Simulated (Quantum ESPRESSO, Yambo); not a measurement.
# A GW chain in Yambo: TlCl (Pm-3m), part 2 of 3

Aim: the G0W0 gap of TlCl (Pm-3m) on PBE, step by step.

Quantum ESPRESSO 7.5 and Yambo 5.3.0; PBE and many-body steps on it, plane waves. Known limits of the many-body steps: not at the basis limit; no spin-orbit coupling; coarse k mesh.

So far. Step 2 (Ground state): The gap is direct, at (0.000, 0.000, -0.500). Step 3 (Bands along the symmetry lines): The gap is 2.084 eV, as in the run before at this level.

The database entry behind the starting cell differs from later determinations by our own check (0.1 to 0.3 % short, probably kX units), so it need not match the best structure at ambient conditions.

**4. Empty states on the mesh, 4×4×4 mesh, 141 bands**

Level of this step: DFT, PBE, plane waves, norm-conserving pseudopotentials (Quantum ESPRESSO).

The sums over transitions need many empty states on a uniform mesh; this step solves for them.

pw.in

```
&control
  calculation = 'nscf'
  prefix = 'x'
  outdir = 'o'
  pseudo_dir = 'pseudo'
/
&system
  ibrav = 0
  nat = 2
  ntyp = 2
  ecutwfc = 76.0
  nbnd = 141
  force_symmorphic = .true.
/
&electrons
  conv_thr = 1e-9
  electron_maxstep = 80
  diago_full_acc = .true.
  diago_thr_init = 5e-6
/
ATOMIC_SPECIES
  Tl 204.38 Tl.upf
  Cl 35.45 Cl.upf
CELL_PARAMETERS angstrom
  3.8340000000 0.0000000000 0.0000000000
  0.0000000000 3.8340000000 0.0000000000
  0.0000000000 0.0000000000 3.8340000000
ATOMIC_POSITIONS crystal
  Tl 0.0000000000 0.0000000000 0.0000000000
  Cl 0.5000000000 0.5000000000 0.5000000000
K_POINTS automatic
  4 4 4 0 0 0
```

Run with:

```console
$ OMP_NUM_THREADS=1 mpirun -n 4 pw.x -nk 4 -in pw.in > pw.out
```

Log:

```text
[banner, memory and clock lines left out]
Program PWSCF v.7.5 starts

     Atomic positions and unit cell read from directory:
     o/x.save/

     Message from routine setup:
     using ibrav=0 with symmetry is DISCOURAGED, use correct ibrav instead

     G-vector sticks info

     bravais-lattice index     =            0
     lattice parameter (alat)  =       7.2452  a.u.
     unit-cell volume          =     380.3233 (a.u.)^3
     number of atoms/cell      =            2
     number of atomic types    =            2
     number of electrons       =        28.00
     number of Kohn-Sham states=          141
     kinetic-energy cutoff     =      76.0000  Ry
     charge density cutoff     =     304.0000  Ry
     Exchange-correlation= PBE
                           (   1   4   3   4   0   0   0)

     celldm(1)=   7.245210  celldm(2)=   0.000000  celldm(3)=   0.000000
     celldm(4)=   0.000000  celldm(5)=   0.000000  celldm(6)=   0.000000

     crystal axes: (cart. coord. in units of alat)
               a(1) = (   1.000000   0.000000   0.000000 )
               a(2) = (   0.000000   1.000000   0.000000 )
               a(3) = (   0.000000   0.000000   1.000000 )

     reciprocal axes: (cart. coord. in units 2 pi/alat)
               b(1) = (  1.000000  0.000000  0.000000 )
               b(2) = (  0.000000  1.000000  0.000000 )
               b(3) = (  0.000000  0.000000  1.000000 )
     Pseudo is Norm-conserving + core correction, Zval = 21.0
     Generated using ONCVPSP code by D. R. Hamann
     Using radial grid of 2026 points,  7 beta functions with:
     Pseudo is Norm-conserving + core correction, Zval =  7.0
     Generated using ONCVPSP code by D. R. Hamann
     Using radial grid of 1028 points,  6 beta functions with:
     Tl               21.00   204.38000     Tl( 1.00)
     Cl                7.00    35.45000     Cl( 1.00)

     48 Sym. Ops., with inversion, found

   Cartesian axes

     site n.     atom                  positions (alat units)
         1        Tl     tau(   1) = (   0.0000000   0.0000000   0.0000000  )
         2        Cl     tau(   2) = (   0.5000000   0.5000000   0.5000000  )

     number of k points=    10
                       cart. coord. in units 2pi/alat
        k(    1) = (   0.0000000   0.0000000   0.0000000), wk =   0.0312500
        k(    2) = (   0.0000000   0.0000000   0.2500000), wk =   0.1875000
        k(    3) = (   0.0000000   0.0000000  -0.5000000), wk =   0.0937500
[...]
k(    9) = (   0.2500000  -0.5000000  -0.5000000), wk =   0.1875000
        k(   10) = (  -0.5000000  -0.5000000  -0.5000000), wk =   0.0312500

     Dense  grid:    34049 G-vectors     FFT dimensions: (  45,  45,  45)

     The potential is recalculated from file :
     o/x.save/charge-density

     Starting wfcs are   17 randomized atomic wfcs +  124 random wfcs

     Band Structure Calculation

     End of band structure calculation

          k = 0.0000 0.0000 0.0000 (  4337 PWs)   bands (ev):

  -118.6092 -63.7155 -63.7155 -63.7155  -7.1469  -3.3080  -3.3080  -3.0637
    -3.0637  -3.0637   2.0752   5.1077   5.1077   5.1077  14.4337  14.4337
    14.4551  14.4551  14.4551  19.1562  20.5464  20.5464  20.5464  23.2098
[...]
[... 6 further rows ...]
[...]
96.9983  97.9346  97.9346  97.9346  98.9737

          k = 0.0000 0.0000 0.2500 (  4224 PWs)   bands (ev):

[...]
[... 6 further rows ...]
[...]
98.1261  98.1261  99.2410  99.6005  99.8399

          k = 0.0000 0.0000-0.5000 (  4220 PWs)   bands (ev):

[...]
59.4210  60.1435  60.6623  62.8326  62.8326  63.0676  64.2387  65.0906
     [... 6 further rows ...]
    94.8434  95.7425  95.7425  95.8042  96.0922  97.4947  97.4947  97.6325
    98.0623  99.5585  99.6737 100.4702 100.6178

          k = 0.0000 0.2500 0.2500 (  4246 PWs)   bands (ev):

     [... further k-points ...]

     highest occupied, lowest unoccupied level (ev):     6.6329    8.7169

     XML data file, pseudopotentials, collected wavefunctions
```

The job ended after 14 s (4 MPI ranks of Arm Neoverse V2, shared host; peak memory 0.39 GiB; 54 s of CPU time).

Numbers from this step:

```
gap                                                           : 2.084 eV
k of the valence top                                          : 0, 0, -0.5
k of the conduction bottom                                    : 0, 0, -0.5
least direct gap                                              : 2.084 eV
k points computed                                             : 10
lowest point of the top converged band, above the valence top : 87.0231 eV
```

On this mesh the gap is 2.084 eV.

**5. Conversion and set-up**

This step: Yambo 5.3.0; conversion and set-up on PBE, plane waves, norm-conserving pseudopotentials.

The states are converted to the many-body program's format and the q mesh is built.

Run with:

```console
$ (cd o/x.save; p2y > p2y.log; mv SAVE ../..); yambo > setup.log
```

Log:

```text
 Yambo, version 5.3.0

 [02] CORE Variables Setup
 =========================

  [02.01] Unit cells
  ==================

  Cell kind             :  CUB
  Atoms in the cell     :  Tl  Cl
  number of Tl atoms    :  1
  number of Cl atoms    :  1

  List of atomic masses
  Mass of Tl    :  204.3800
  Mass of Cl    :  35.45000

  List of atomic coordinates    : [cc]
  Tl1       :  0.000000  0.000000  0.000000  order 1
  Cl1       :  3.622605  3.622605  3.622605  order 2

  Alat factors          :  7.245210  7.245210  7.245210 [a.u.]
  Direct lattice volume :  380.3233 [a.u.]
  Direct lattice vectors:  A[ 1 ]  A[ 2 ]  A[ 3 ]
   A[ 1 ]:  1.000000  0.000000  0.000000  [iru]
   7.245210  0.000000  0.000000  [cc]
   A[ 2 ]:  0.000000  1.000000  0.000000  [iru]
   0.000000  7.245210  0.000000  [cc]
   A[ 3 ]:  0.000000  0.000000  1.000000  [iru]
   0.000000  0.000000  7.245210  [cc]

  Recip. lattice volume :  0.652209 [a.u.]
  Recip. lattice vectors:  B[ 1 ]  B[ 2 ]  B[ 3 ]
   B[ 1 ]:  1.000000  0.000000  0.000000  [iku]
   0.867219  0.000000  0.000000  [cc]
   B[ 2 ]:  0.000000  1.000000  0.000000  [iku]
   0.000000  0.867219  0.000000  [cc]
   B[ 3 ]:  0.000000  0.000000  1.000000  [iku]
   0.000000  0.000000  0.867219  [cc]

  [02.02] Symmetries
  ==================

  Inversion symmetry    : yes
  Spatial inversion     : yes
  Inversion index       :  25
  K-space Time-reversal : no
  Magnetic symmetries   : no
  Group table correct   : yes
  Symmetries units      :  [cc]

   [S  1]:  1.000000  0.000000  0.000000  0.000000  1.000000  0.000000  0.000000  0.000000  1.000000
   [S  2]: -1.000000  0.000000  0.000000  0.000000 -1.000000  0.000000  0.000000  0.000000  1.000000
   [S  3]: -1.000000  0.000000  0.000000  0.000000  1.000000  0.000000  0.000000  0.000000 -1.000000
[...]
[... 36 further rows ...]
   [S 47]:  0.000000  1.000000  0.000000  0.000000  0.000000 -1.000000  1.000000  0.000000  0.000000
   [S 48]:  0.000000 -1.000000  0.000000  0.000000  0.000000  1.000000  1.000000  0.000000  0.000000

  [02.03] Reciprocal space
  ========================

  nG shells         :   340
  nG charge         :   34049
  nG WFs            :   5365
  nC WFs            :   4337
  G-vecs. in first 34 shells:  [ Number ]
     1    7   19   27   33   57   81   93  123
    147   171   179   203   251   257   305   341   365
    389   437   461   485   515   587   619   691   739
    751   799   847   895   925   949  1021
  ...
  Shell energy in first 34 shells:  [ mHa ]
    0.00000      376.035      752.069      1128.10      1504.14      1880.17      2256.21      3008.28      3384.31
    3760.35      4136.38      4512.42      4888.45      5264.48      6016.55      6392.59      6768.62      7144.66
    7520.69      7896.73      8272.76      9024.83      9400.86      9776.90      10152.9      10905.0      11281.0
[...]
BZ  K-points                                      :   64

  K/Q-points units:
  rlu = crystal or reduced units; cc = cartesian coordinates; iku = interal k-units

  K [ 1]         [rlu]:  0.000000  0.000000  0.000000
         WF components:   4337
  K [ 2]         [rlu]:  0.000000  0.000000  0.250000
         WF components:   4224
  K [ 3]         [rlu]:  0.000000  0.000000 -0.500000
         WF components:   4220
[...]
K [ 8]         [rlu]:  0.250000  0.250000 -0.500000
[...]
K [ 9]         [rlu]:  0.250000 -0.500000 -0.500000
         WF components:   4244
  K [10]         [rlu]: -0.500000 -0.500000 -0.500000
         WF components:   4272

  [02.05] Energies & Occupations
  ==============================

  [X] === General ===
  [X] Electronic Temperature                        :  0.000000  0.000000 [eV K]
  [X] Bosonic    Temperature                        :  0.000000  0.000000 [eV K]
  [X] Finite Temperature mode                       : no
  [X] El. density                                   :  0.49682E+24 [cm-3]
  [X] Fermi Level                                   :  6.632925 [eV]

  [X] === Gaps and Widths ===
  [X] Conduction Band Min                           :  2.083927 [eV]
  [X] Valence Band Max                              :  0.000000 [eV]
  [X] Filled Bands                                  :  14
  [X] Empty Bands                                   :   15  141
  [X] Direct Gap                                    :  2.083927 [eV]
  [X] Direct Gap localized at k                     :  3
  [X] Indirect Gap                                  :  2.083927 [eV]
  [X] Indirect Gap between kpts                     :  3  3
  [X] Last valence band width                       :  2.015372 [eV]
  [X] 1st conduction band width                     :  5.716830 [eV]

  E @ K [ 1]:  [eV]
  -125.2421  -70.3484  -70.3484  -70.3484  -13.7799   -9.9409   -9.9409   -9.6967
  -9.696657 -9.696657 -4.557749 -1.525193 -1.525193 -1.525193  7.800757  7.800757
    7.82218   7.82218   7.82218  12.52327  13.91351  13.91351  13.91351  16.57685
[...]
occ @ K [ 1]
[...]
E @ K [ 2]:  [eV]
[...]
occ @ K [ 2]
[...]
E @ K [ 3]:  [eV]
[...]
occ @ K [ 3]
[...]
E @ K [ 8]:  [eV]
[...]
occ @ K [ 8]
[...]
E @ K [ 9]:  [eV]
[...]
occ @ K [ 9]
[...]
E @ K [10]:  [eV]
[...]
occ @ K [10]
[...]
0.000000  0.000000  0.000000  0.000000  0.000000  0.000000  0.000000  0.000000
   0.000000  0.000000  0.000000  0.000000  0.000000  0.000000  0.000000  0.000000

 [03] Transferred momenta grid and indexing
 ==========================================

 IBZ Q-points                                      :  10
 BZ  Q-points                                      :   64

 K/Q-points units:
 rlu = crystal or reduced units; cc = cartesian coordinates; iku = interal k-units

 Q [ 1]         [rlu]:  0.000000  0.000000  0.000000
 Q [ 2]         [rlu]:  0.000000  0.000000  0.250000
 Q [ 3]         [rlu]:  0.000000  0.000000 -0.500000
[...]
Q [ 8]         [rlu]:  0.250000  0.250000 -0.500000
 Q [ 9]         [rlu]:  0.250000 -0.500000 -0.500000
 Q [10]         [rlu]: -0.500000 -0.500000 -0.500000

  [03.01] X indexes
  =================

   [03.01.01] Sigma indexes
   ========================

 [06] Game Over & Game summary
```

[end of part 2 of 3]

[Paths, hosts, dates, memory and timing lines, banners, echoed tables and standing remarks are left out of the program output.]

[Logs are printed without paths, hosts, clocks, repeated set-up lines and the standing remarks that a program may print on its own settings, such as how far it seeks lower states.]

[Runs of the session that timed out or met a known fault of the program may be left out.]

[Hosts, paths, dates, database ids (printed as entryN), source tags and the programs' standing remarks are cut or masked in the printed files.]
